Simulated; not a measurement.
# The (100) face of fcc Au (6-atom slab): surface electronic structure

Aim: the bands that angle-resolved photoemission would see on the (100) face of fcc Au (6-atom slab), and the vacuum level. Spin–orbit coupling is left out of the bands unless a step names it.

Calculated with an electronic-structure code; DFT, PBEsol, plane-wave PAW, default files, scalar-relativistic.

This is a report of a sequence of runs, with most program output left out.

The database entry behind the starting cell differs from later determinations by our own check (0.1 to 0.3 % short, probably kX units), so it need not match the best structure at ambient conditions.

## (1) Starting point

It takes space group Fm-3m (No. 225, cubic). The conventional cell has a = 4.070 Å, b = 4.070 Å, c = 4.070 Å, α = 90.00°, β = 90.00°, γ = 90.00°. Au has 12 Au at 2.88 Å nearest.

## (2) The crystal that the slab is cut from

The crystal itself, as given and without relaxation, is the reference for what the surface changes.

Contents of input.yaml:

```yaml
crystal:
  lattice:
    - [0.0, 2.035, 2.035]
    - [2.035, 0.0, 2.035]
    - [2.035, 2.035, 0.0]
  atoms:
    - { symbol: Au, position: [0.0, 0.0, 0.0] }
kpoints:
  mp_grid: { grid: [10, 10, 10] }
scf:
  occupations: { method: fermi_dirac, width: 0.05 }
  n_extra_bands: 4
hamiltonian:
  xc: pbesol
  pseudopotentials: { kind: paw }
output:
  forces: true
  stress: true
```

Started as:

```bash
> dft run input.yaml --threads 8 --pin off --max-ram 23552MiB --backend cpu --events-out ev --progress --plain --runs-dir out
```

Run time: 0.28 s. Hardware: 8 threads of Arm Neoverse V2, shared host; peak memory 0.26 GiB; 0.81 s of CPU time.

This step gave:

| Item | Value |
| --- | --- |
| free energy | -13007.0778 eV |
| energy at zero smearing | -13007.0754 eV |
| smearing term TS | 0.004662 eV |
| Fermi energy | 20.73 eV |
| symmetry operations | 48 |
| pressure | 2.168 GPa |

At 2.2 GPa the cell is away from the equilibrium volume of this level: left free, it would expand.

## (3) Relaxing the atoms

System of this step: Au. The cell holds 6 atoms: 6 Au. Its edges and angles: a = 2.878 Å, b = 4.070 Å, c = 26.175 Å, α = 90.0°, β = 90.0°, γ = 135.0°. It derives from Au. How the cell was made: stoichiometric; both faces alike. Regions: L1, 1 atom (1 Au); L2, 1 atom (1 Au); L3, 1 atom (1 Au); mid, 1 atom (1 Au); rest, 2 atoms (2 Au). Vacuum lies along c.

The cut or typed positions aren't at rest, and spectra shift with geometry, so the relaxation comes first. 2 atoms are held to stand for the bulk.

Contents of input.yaml:

```yaml
crystal:
  lattice:
    - [2.8779245994, 0.0, 0.0]
    - [-2.8779245994, 2.8779245994, 0.0]
    - [0.0, 0.0, 26.175]
  atoms:
    - { symbol: Au, position: [1.0, 1.0, 0.694364852] }
    - { symbol: Au, position: [1.0, 0.5, 0.616618911] }
    - { symbol: Au, position: [1.0, 1.0, 0.53887297] }
    - { symbol: Au, position: [1.0, 0.5, 0.46112703] }
    - { symbol: Au, position: [1.0, 1.0, 0.383381089] }
    - { symbol: Au, position: [1.0, 0.5, 0.305635148] }
kpoints:
  mp_grid: { grid: [14, 14, 1] }
scf:
  occupations: { method: fermi_dirac, width: 0.05 }
  n_extra_bands: 8
hamiltonian:
  xc: pbesol
  pseudopotentials: { kind: paw }
output:
  forces: true
  write_potential: true
  volumetric_format: []
relax:
  f_tol: 0.03
  max_steps: 45
  constraints: [{ sites: [2, 3] }]
```

It took 7.3 s on 8 threads; peak memory 1 GiB.

Relaxation path:

```tsv
step	energy less that of the first step (eV)	largest force component (eV/Å)
1	0.0000	0.1316
2	0.0008	0.1545
3	-0.0020	0.0014
```

Relaxation step 2 was tried and not accepted.

The run keeps the 16 symmetry operations that it works with, so distortions that break them were not tested.

The atoms that moved most (Å):

```tsv
atom	dx	dy	dz	length
Au5	0.000	0.000	-0.015	0.015
Au2	0.000	0.000	0.015	0.015
```

Numbers from this step:

```yaml
free_energy: -78041.3656 eV
energy_at_zero_smearing: -78041.3561 eV
smearing_term_ts: 0.01890 eV
fermi_energy: 6.890 eV
symmetry_operations: 16
work_function_upper_face: 5.163 eV
work_function_lower_face: 5.163 eV
```

The relaxation ends 0.3 meV an atom lower, with a largest force component of 0.0014 eV/Å on the free atoms.

## (4) Layer-resolved bands, DOS and potential

This is the main run. States are solved along the surface zone's path and weighed by where they lie along the normal, since photoemission sees the top layers.

Contents of input.yaml:

```yaml
crystal:
  lattice:
    - [2.8779245994, 0.0, 0.0]
    - [-2.8779245994, 2.8779245994, 0.0]
    - [0.0, 0.0, 26.175]
  atoms:
    - { symbol: Au, position: [1.0, 1.0, 0.6943110042] }
    - { symbol: Au, position: [1.0, 0.5, 0.6171752062] }
    - { symbol: Au, position: [1.0, 1.0, 0.53887297] }
    - { symbol: Au, position: [1.0, 0.5, 0.46112703] }
    - { symbol: Au, position: [1.0, 1.0, 0.3828247938] }
    - { symbol: Au, position: [1.0, 0.5, 0.3056889958] }
kpoints:
  mp_grid: { grid: [18, 18, 1] }
scf:
  occupations: { method: fermi_dirac, width: 0.05 }
  n_extra_bands: 8
hamiltonian:
  xc: pbesol
  pseudopotentials: { kind: paw }
output:
  forces: true
  write_potential: true
  volumetric_format: []
  dos:
    projected: true
    de: 0.05
    e_range: [-30, 12]
    method: { smearing: { sigma: 0.15, scheme: gaussian } }
  eigenstates:
    kpoints:
      - [0.5, 0.0, 0.0]
      - [0.45833333, 0.0, 0.0]
      - [0.41666667, 0.0, 0.0]
      - [0.375, 0.0, 0.0]
      - [0.33333333, 0.0, 0.0]
      - [0.29166667, 0.0, 0.0]
      # [... 29 more points ...]
      - [0.05555556, 0.05555556, 0.0]
      - [0.02777778, 0.02777778, 0.0]
    e_range: [-8.0, 4.0]
    unfold:
      supercell_matrix: [[1, 0, 0], [0, 1, 0], [0, 0, 1]]
      layers:
        axis: 3
        edges: [0.152872, 0.421976, 0.422076, 0.577924, 0.578024, 0.847128]
```

It took 7.7 s on 8 threads; peak memory 1.2 GiB.

Numbers from this step:

* free energy: -78041.3715 eV
* energy at zero smearing: -78041.3644 eV
* smearing term TS: 0.01426 eV
* Fermi energy: 6.861 eV
* zero of energy: Fermi level
* share of occupied states in no projected shell: 0.0137 of the occupied states in the window
* DOS at the Fermi level: 1.780 states/eV/cell
* work function, upper face: 5.189 eV
* work function, lower face: 5.189 eV

A(k,E), total over k along the path and E. Zero: Fermi level.

Ten even steps from '0' (0.1 eV⁻¹) to '9' (13.2 eV⁻¹), each cell a mean:
```
010000000000001110110000000000
000010100000001000010000000000
000000011000011000110000100000
010000000000350110010000000004
000100000001132000100000000012
100000000000102110010001000000
220001001000100100001010010011
642222365433111122332233644331
696334666437786654555346664478
348325553454335556435444434533
646955457632111258422455576321
021776655564454452454466555644
001163233334212511246633333342
322238634699766532454585346987
002523455467986543125434554578
113453212324445544445442123344
443482111110001332233421111100
235635211123332356533332111233
445212423520001345652134245200
442101243111332311112112421123
100010011112333000000100111133
000000111011000000000001110110
```
Columns: k along the path (Å⁻¹) from 0 to 6.17 (not evenly spaced); rows upwards: E (eV) from -7.7 to 1.40.

A(k,E), top over k along the path and E. Zero: Fermi level.

Values in eV⁻¹, 12 rows by 16 columns, each cell a mean:
```
0.31 0.24 0.19 0.27 0.35 0.16 0.30 0.37 0.41 0.28 0.68 0.15 0.22 0.35 0.16 0.30
0.11 0.36 0.30 0.19 0.36 0.16 0.64 0.93 0.27 0.37 0.34 0.31 0.21 0.36 0.16 0.64
0.12 0.27 0.19 0.18 0.07 0.17 0.64 1.14 0.28 0.39 0.38 0.18 0.21 0.07 0.17 0.64
1.65 0.52 0.55 0.58 0.59 0.45 0.54 0.21 0.77 0.35 0.36 0.47 0.59 0.59 0.45 0.54
3.02 2.03 1.53 2.90 3.20 2.38 2.95 2.30 1.86 2.07 2.09 2.01 2.88 3.20 2.38 2.95
1.90 3.63 2.38 2.20 2.29 2.15 1.14 1.36 2.40 3.66 1.79 2.12 2.20 2.29 2.15 1.14
0.48 1.11 2.94 2.16 2.14 2.40 1.88 1.77 2.15 0.95 2.64 2.76 2.23 2.14 2.40 1.88
0.81 1.28 1.96 2.37 1.94 3.03 3.42 3.10 1.90 1.32 1.59 2.30 2.39 1.94 3.03 3.42
1.08 1.66 2.08 0.94 1.04 1.30 1.31 1.63 2.09 1.74 1.99 1.84 1.00 1.04 1.30 1.31
1.98 2.42 1.70 1.26 0.75 1.23 1.00 0.95 1.72 2.37 1.69 1.61 1.25 0.75 1.23 1.00
1.61 0.76 0.50 1.20 1.74 0.68 0.90 1.09 0.90 0.83 1.00 0.67 1.17 1.74 0.68 0.90
0.13 0.05 0.35 0.42 0.47 0.55 0.58 0.41 0.05 0.04 0.04 0.44 0.42 0.47 0.55 0.58
```
Columns: k along the path (Å⁻¹) from 0 to 6.17 (not evenly spaced); rows upwards: E (eV) from -7.7 to 1.40.

A(k,E), middle over k along the path and E. Zero: Fermi level.

Values in eV⁻¹, 12 rows by 16 columns, each cell a mean:
```
0.3 0.2 0.2 0.1 0.2 0.1 0.3 0.4 0.4 0.3 0.5 0.1 0.1 0.2 0.1 0.3
0.1 0.3 0.3 0.1 0.1 0.1 0.3 0.6 0.3 0.3 0.4 0.3 0.1 0.1 0.1 0.3
0.1 0.2 0.2 0.2 0.1 0.2 0.9 1.3 0.2 0.4 0.4 0.2 0.2 0.1 0.2 0.9
0.8 0.4 0.5 0.6 0.6 0.3 0.5 0.3 0.6 0.3 0.3 0.4 0.6 0.6 0.3 0.5
3.4 1.8 0.9 1.3 1.8 1.4 1.9 1.9 2.2 2.0 2.4 1.4 1.3 1.8 1.4 1.9
1.7 2.5 1.7 2.7 2.7 2.1 1.6 1.1 1.0 1.8 0.7 1.7 2.6 2.7 2.1 1.6
0.4 1.5 3.0 2.1 2.2 1.5 1.4 1.6 2.0 1.6 1.9 1.9 2.1 2.2 1.5 1.4
0.9 1.1 1.6 2.8 2.5 4.0 3.2 2.4 2.2 1.6 2.5 2.7 2.8 2.5 4.0 3.2
0.8 1.4 2.3 1.2 1.1 1.9 2.4 3.0 2.0 1.2 1.6 2.4 1.3 1.1 1.9 2.4
1.0 2.6 2.6 0.8 0.6 0.9 0.6 0.7 2.0 2.1 1.5 1.7 0.8 0.6 0.9 0.6
3.1 1.9 0.7 1.6 1.6 1.0 0.6 1.0 1.9 2.4 2.5 1.1 1.5 1.6 1.0 0.6
0.3 0.1 0.4 0.6 0.9 0.6 1.5 1.2 0.1 0.1 0.1 0.6 0.6 0.9 0.6 1.5
```
Columns: k along the path (Å⁻¹) from 0 to 6.17 (not evenly spaced); rows upwards: E (eV) from -7.7 to 1.40.

Peaks of A(k,E) at the labelled points: for each region the eleven nearest the zero at most, each over 6 % of that point's highest, and the highest may be left out; weight and spread sum the levels within three half widths or 0.3 eV, so near peaks share levels. Peaks of the spectral function, the first 40 of 150 rows:

```tsv
point	weight on	E (eV)	A (1/eV)	weight near the peak	rms spread of levels (eV)
(½,0)	total	-6.06	13.17	2	0
(½,0)	total	-5.6	13.24	2	0
(½,0)	total	-5.26	13.11	2	0
(½,0)	total	-4.16	12.54	2	0
(½,0)	total	-2.96	25.38	4	0
(½,0)	total	-2.34	13.42	2	0
(½,0)	total	-1.98	21.52	4	0.024
(½,0)	total	-1.58	22.32	4	0.02
(½,0)	total	-1.06	13.08	2	0
(½,0)	top	-6.06	5.331	0.816	0
(½,0)	top	-5.6	5.657	0.861	0
(½,0)	top	-5.26	4.547	0.691	0
(½,0)	top	-4.16	3.882	0.618	0
(½,0)	top	-2.96	8.4	1.323	0
(½,0)	top	-2.34	5.982	0.908	0
(½,0)	top	-1.98	6.808	1.264	0.024
(½,0)	top	-1.56	6.398	1	0.002
(½,0)	top	-1.06	6.464	1	0
(½,0)	middle	-6.4	4.079	1.795	0.099
(½,0)	middle	-6.06	2.503	0.366	0
(½,0)	middle	-5.6	1.927	0.278	0
(½,0)	middle	-5.26	4.011	0.619	0
(½,0)	middle	-4.16	4.772	0.763	0
(½,0)	middle	-2.96	8.573	1.353	0
(½,0)	middle	-2.34	1.453	0.183	0
(½,0)	middle	-1.98	7.896	1.471	0.024
(½,0)	middle	-1.6	12.55	2	0.002
Γ	total	-3.18	13.13	5	0.161
Γ	total	-3.06	8.861	4	0.154
Γ	total	-2.8	9.099	5	0.179
Γ	total	-2.68	14.67	4	0.105
Γ	total	-2.52	8.02	4	0.105
Γ	total	-2.18	8.248	4	0.089
Γ	total	-1.98	19.94	6	0.123
Γ	total	-1.82	14.89	7	0.138
Γ	total	-1.64	13.96	4	0.086
Γ	total	0.22	6.314	1	0
Γ	total	1.26	6.362	1	0
Γ	top	-3.44	4.711	2.009	0.196
Γ	top	-3.18	5.209	1.689	0.147
```

The DOS has structure finer than the step of the table below, so its rows give means over 1 eV, whole bins alone (the curve runs from -11.5 to 5.58 eV). Peaks (eV: height): total -5.9: 11.2, -4.3: 16.9, -3.3: 14.0, -2.0: 16.8; Au 5d -5.9: 9.93, -4.3: 16.0, -3.3: 13.3, -2.0: 16.2; Au 6s -6.5: 1.63, 0.8: 0.932, 2.0: 0.959, 2.8: 1.68; Au 6p* 4.6: 2.05, 5.3: 2.72.

* holds the states left over by the projection beside any projected weight of its own. The DOS by E, zero at the Fermi level; means over each step; values in states/eV/cell:

```tsv
E (eV)	total	Au 5d	Au 6s	Au 6p*
-11	0	0	0	0
-10	0.0531	1.3e-4	0.0526	3.6e-4
-9	0.405	0.00844	0.393	0.00441
-8	0.866	0.109	0.744	0.0121
-7	4.29	2.77	1.48	0.0346
-6	8.96	7.83	1.05	0.0845
-5	10.8	10.2	0.391	0.147
-4	12.7	12.1	0.457	0.202
-3	12.6	12.1	0.378	0.143
-2	12.4	11.8	0.485	0.0905
-1	2.06	1.22	0.706	0.137
0	1.74	0.558	0.827	0.353
1	1.80	0.361	0.889	0.546
2	1.78	0.226	0.836	0.716
3	2.32	0.229	1.25	0.835
4	1.67	0.0928	0.510	1.07
5	2.68	0.0874	0.472	2.12
```

Sums over each group's atoms; a table of it gives point samples, which can step over narrow peaks. The DOS of the group by E, zero at the Fermi level; 7 of 10 lines; values in states/eV:

```tsv
E (eV)	other layers: Au 5d	layer 1: Au 5d	layer 2: Au 5d	layer 3: Au 5d	middle: Au 5d	other layers: Au 6s	layer 1: Au 6s
-11	0	0	0	0	0	0	0
-10	0	0	0	0	0	0.00129	1.9e-4
-9	0.00198	7.8e-4	0.00121	8.4e-4	8.4e-4	0.0777	0.0135
-8	0.0196	0.00746	0.0121	0.0192	0.0192	0.209	0.0435
-7	0.500	0.0920	0.407	0.675	0.675	0.454	0.131
-6	3.12	0.833	2.29	1.33	1.33	0.471	0.363
-5	3.27	1.40	1.86	2.01	2.01	0.142	0.0931
-4	3.91	2.07	1.84	1.41	1.41	0.125	0.0635
-3	3.80	2.42	1.38	1.69	1.69	0.138	0.110
-2	5.23	2.69	2.54	2.26	2.26	0.192	0.147
-1	0.382	0.198	0.184	0.168	0.168	0.270	0.168
0	0.182	0.0822	0.0995	0.117	0.117	0.313	0.177
1	0.118	0.0505	0.0677	0.0668	0.0668	0.307	0.149
2	0.0777	0.0362	0.0416	0.0444	0.0444	0.286	0.131
3	0.0834	0.0489	0.0345	0.0338	0.0338	0.458	0.240
4	0.0225	0.0127	0.00982	0.0117	0.0117	0.129	0.0553
5	0.0208	0.00842	0.0124	0.0169	0.0169	0.126	0.0378
```

This run's widths, added to any smearing of the DOS itself: Gaussian 0.15 eV, Lorentzian 0.05 eV plus 0.08 an eV of depth. Intensity against binding energy, zero at the Fermi level; values in % of the maximum within 13 eV:

```tsv
binding energy (eV)	21.2 eV	100 eV	1253.6 eV	1486.7 eV	5414.7 eV
-1.0	1.14	1.13	1.15	1.15	1.17
-0.5	1.53	1.52	1.55	1.55	1.58
0.0	4.62	4.45	4.89	4.90	5.45
0.5	8.01	7.78	8.46	8.48	9.32
1.0	13.3	13.2	13.7	13.7	14.5
1.5	36.7	36.7	36.9	36.9	37.4
2.0	98.6	98.4	98.7	98.7	98.8
2.5	90.8	93.5	89.8	89.8	89.5
3.0	83.1	84.6	82.6	82.6	82.5
3.5	85.4	86.8	84.9	84.9	84.8
4.0	80.1	79.7	80.2	80.2	80.4
4.5	84.3	80.8	85.5	85.6	86.0
5.0	69.8	66.6	71.0	71.0	71.5
5.5	56.7	53.9	57.8	57.9	58.5
6.0	52.2	48.8	53.8	53.9	55.1
6.5	38.3	34.7	40.3	40.4	41.9
7.0	20.2	18.1	21.7	21.8	23.2
7.5	9.02	8.20	9.94	9.98	11.1
8.0	4.47	4.14	5.04	5.06	5.84
8.5	2.72	2.55	3.13	3.14	3.74
9.0	1.85	1.75	2.13	2.13	2.54
9.5	1.35	1.28	1.52	1.53	1.78
10.0	1.03	0.978	1.12	1.13	1.25
10.5	0.824	0.782	0.876	0.878	0.943
11.0	0.679	0.645	0.714	0.716	0.758
11.5	-	0.543	0.598	0.599	0.629
```

Maxima picked by a test of local sharpness, so broad peaks and shoulders can be missing; peaks within 0.45 eV of a curve's cut are left out. Valence peaks, by row:

```tsv
photon energy (eV)	binding energy (eV)	height (% of the maximum within 13 eV)	main shell	its share (%)
21.2	4.3	89.79	Au 5d	99.71
21.2	3.35	87.9	Au 5d	99.75
21.2	2.05	100	Au 5d	99.82
100	4.25	87.39	Au 5d	99.79
100	3.35	89.39	Au 5d	99.82
100	2.05	100	Au 5d	99.82
1254	4.3	90.65	Au 5d	99.42
1254	3.35	87.37	Au 5d	99.51
1254	2.05	100	Au 5d	99.54
1487	4.3	90.71	Au 5d	99.41
1487	3.35	87.34	Au 5d	99.5
1487	2.05	100	Au 5d	99.54
5415	4.3	91.07	Au 5d	98.73
5415	3.35	87.25	Au 5d	98.91
5415	2.05	100	Au 5d	99
```

The planar mean, electrostatic potential oscillates, so the rows of the table below give means over windows of 2.04 Å about each position, cut where the curve ends. Its maxima inside the range that stand out by 2 % of the span (Å: eV): 9.0: -1.55, 11.1: -1.41, 13.1: -1.59, 15.1: -1.41, 17.2: -1.55. Its minima: 8.0: -14.0, 10.0: -14.4, 12.1: -14.4, 14.1: -14.4, 16.1: -14.4, 18.2: -14.0.

From the Fermi level. The planar mean, electrostatic potential by z; means over each step:

z (Å), planar mean, electrostatic potential (eV) and a bar from the least value:
```
     1.02        5.2 ##############################
     3.06        5.2 ##############################
     5.10        5.1 ##############################
     7.14       -3.1 ############
     9.18       -8.7 
    11.22       -8.6 
    13.26       -8.7 
    15.30       -8.6 
    17.34       -8.6 
    19.38        0.0 ###################
    21.42        5.2 ##############################
    23.46        5.2 ##############################
    25.50        5.2 ##############################
```

Shapes are the site's partial DOS without matrix elements, which overweights lines from ligand s bands. Intensity, Au L-beta5 against emission energy less the core level's binding energy, zero at the Fermi level; read off at these points:

emission energy less the core level's binding energy (eV), intensity, Au L-beta5 (% of the unpolarised maximum) and a bar from the least value:
```
   -11.50         17 
   -11.25         18 
   -11.00         19 #
   -10.75         21 #
   -10.50         22 ##
   -10.25         24 ##
   -10.00         25 ###
    -9.75         27 ####
    -9.50         29 ####
    -9.25         32 #####
    -9.00         34 ######
    -8.75         37 #######
    -8.50         40 ########
    -8.25         43 #########
    -8.00         47 ###########
    -7.75         50 ############
    -7.50         54 #############
    -7.25         58 ###############
    -7.00         62 ################
    -6.75         66 ##################
    -6.50         71 ###################
    -6.25         75 #####################
    -6.00         79 ######################
    -5.75         83 ########################
    -5.50         86 #########################
    -5.25         90 ##########################
    -5.00         93 ###########################
    -4.75         95 ############################
    -4.50         97 #############################
    -4.25         99 ##############################
    -4.00        100 ##############################
    -3.75        100 ##############################
    -3.50        100 ##############################
    -3.25         99 ##############################
    -3.00         97 #############################
    -2.75         95 ############################
    -2.50         93 ###########################
    -2.25         89 ##########################
    -2.00         86 #########################
    -1.75         81 #######################
    -1.50         77 ######################
    -1.25         72 ####################
    -1.00         68 ##################
    -0.75         63 #################
    -0.50         58 ###############
    -0.25         54 #############
     0.00         50 ############
     0.25         46 ###########
     0.50         43 #########
     0.75         39 ########
     1.00         36 #######
     1.25         33 ######
```

Sums over each group's atoms; left-over states aren't shared out by site. Site centres, by row:

```tsv
group	element	shell	occupied states	centre of occupied part (eV)	centre up to the window's top (eV)
layer 1	Au	6s	1.144	-4.107	-1.633
layer 1	Au	5d	9.765	-3.491	-3.385
layer 2	Au	6s	1.055	-5.635	-2.26
layer 2	Au	5d	9.738	-4.09	-3.966
layer 3	Au	6s	1.07	-5.625	-2.165
layer 3	Au	5d	9.728	-4.142	-4.007
middle	Au	6s	1.07	-5.625	-2.165
middle	Au	5d	9.728	-4.142	-4.007
other layers	Au	6s	2.198	-4.84	-1.941
other layers	Au	5d	19.5	-3.79	-3.675
```

Broadened DOS, unweighted empty DOS against E, zero at the Fermi level; read off at these points:

```tsv
E (eV)	broadened DOS, unweighted empty DOS (states/eV/cell)
-0.93	1.5e-5
-0.72	6.6e-4
-0.62	0.00324
-0.42	0.0433
-0.33	0.118
-0.12	0.513
-0.03	0.831
0.07	1.16
0.17	1.43
0.38	1.66
0.47	1.69
0.68	1.73
0.88	1.78
0.97	1.79
1.18	1.82
1.27	1.83
1.48	1.83
1.68	1.78
1.77	1.77
1.98	1.81
2.08	1.82
2.27	1.86
2.38	1.95
2.58	2.28
2.77	2.50
2.88	2.48
3.08	2.27
3.17	2.15
3.38	1.96
3.58	1.79
3.67	1.70
3.88	1.52
3.98	1.49
4.17	1.64
4.38	1.99
4.47	2.15
4.67	2.33
4.78	2.37
4.97	2.53
```

The spectra weight each projected shell by its atomic cross section (Dirac–Hartree–Slater) and angular factor, for unpolarised light with the analyser at 90° from the beam. Broadening, on top of any smearing of the DOS itself: a Gaussian of 0.15 eV and a Lorentzian of 0.05 eV plus 0.08 times the binding energy (full widths), Fermi edge at 20 K. Each atom is damped by exp[−depth/(λ cos θ)], θ = 45° from the normal, λ from the universal curve. Curves are cut 10 eV under the photon energy, above any shell that the free atom's threshold puts out of reach, or at the lower edge of the window: 11.2 eV at 21.2 eV, 11.6 eV at 100 eV, 11.6 eV at 1253.6 eV, 11.6 eV at 1486.7 eV and 11.6 eV at 5414.7 eV. A star in tables and legends marks shells that hold the states left over by the projection (1.4 % of the filled ones), a stand-in for orbitals that the files don't project on. Dipole terms alone, which is rough above 3 keV; no background, satellites or final-state effects.

Share of each shell in the spectrum's area (%), by photon energy:

```tsv
shell	21.2 eV	100 eV	1253.6 eV	1486.7 eV	5414.7 eV
Au 6s	0.3	0.5	1.4	1.4	3.0
Au 5d	99.5	99.5	98.6	98.6	96.9
```

(Continued in part 2 of 2.)

[Logs are printed without paths, hosts, clocks, repeated set-up lines and the standing remarks that a program may print on its own settings, such as how far it seeks lower states.]

[Hosts, paths, dates, database ids (printed as entryN), source tags and the programs' standing remarks are cut or masked in the printed files.]

[Maps of the electrostatic potential energy from the program leave out the sawtooth potential of an applied field or a dipole correction, so their vacuum need not be flat; work functions include it.]
